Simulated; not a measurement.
In doubt: masses and optical values from hybrid runs of this build are listed as unsure (in some of the runs), which bears on the screening that GW takes from such a start.

System: SnS2 (P6_3mc).

```xyz
6
Lattice="3.6758 0.0000 0.0000 -1.8379 3.1834 0.0000 0.0000 0.0000 12.3389" Properties=species:S:1:pos:R:3 pbc="T T T"
Sn    0.0000    2.1223    7.7120
Sn    1.8379    1.0611    1.5425
S     1.8379    1.0611    9.1728
S     0.0000    2.1223    3.0034
S     0.0000    0.0000    0.0813
S     0.0000    0.0000    6.2508
```

The cell and positions are those that the Materials Project relaxed with its own functionals (PBE, PBE+U or r2SCAN), kept fixed. This is not the form that SnS2 usually takes at ambient conditions.

Gaps computed with an electronic-structure code without a self-energy: HSE06 2.24 eV and PBE0 2.94 eV.

Question: What gap should G0W0 on HSE06 give (6×6×2 mesh, 497 empty bands, screening to 132 eV, PAW set soft_1 files)?

About 2.66 eV: on its mesh the run moves the gap from 2.24 eV by +0.41 eV. Among the scalar-relativistic levels given, PBE0 is nearest (+0.28 eV). Bands and cutoff are finite, so the gap is not at the basis limit. The miss can reach some tenths of an eV and take either sign; the mesh is an error of its own. The many-body steps are scalar-relativistic: spin-orbit coupling is not in them.

Run times and hardware (SnS2, 6 atoms, k-mesh 6×6×2, cutoff 420 eV), all on 1 × NVIDIA H100 80GB HBM3 (shared by up to 3 runs) with 4 threads of AMD EPYC 7R13 (Zen 3), shared host:

| run | level | empty bands | screening cutoff | frequencies | wall time |
| --- | --- | --- | --- | --- | --- |
| SCF and bands | HSE06 | – | – | – | 25 s |
| G0W0 | HSE06 | 497 | 132 eV | contour deformation | 65 s |
| SCF and bands | PBE0 | – | – | – | 21 s |

[Paths, hosts, dates, memory and timing lines, banners, echoed tables and standing remarks are left out of the program output.]

[Logs are printed without paths, hosts, clocks, repeated set-up lines and the standing remarks that a program may print on its own settings, such as how far it seeks lower states.]

[Runs of the session that timed out or met a known fault of the program may be left out.]

[Cells called generated may have been cut or substituted from an entry of the Crystallography Open Database or the Materials Project.]

[Hosts, paths, dates, database ids (printed as entryN), source tags and the programs' standing remarks are cut or masked in the printed files.]
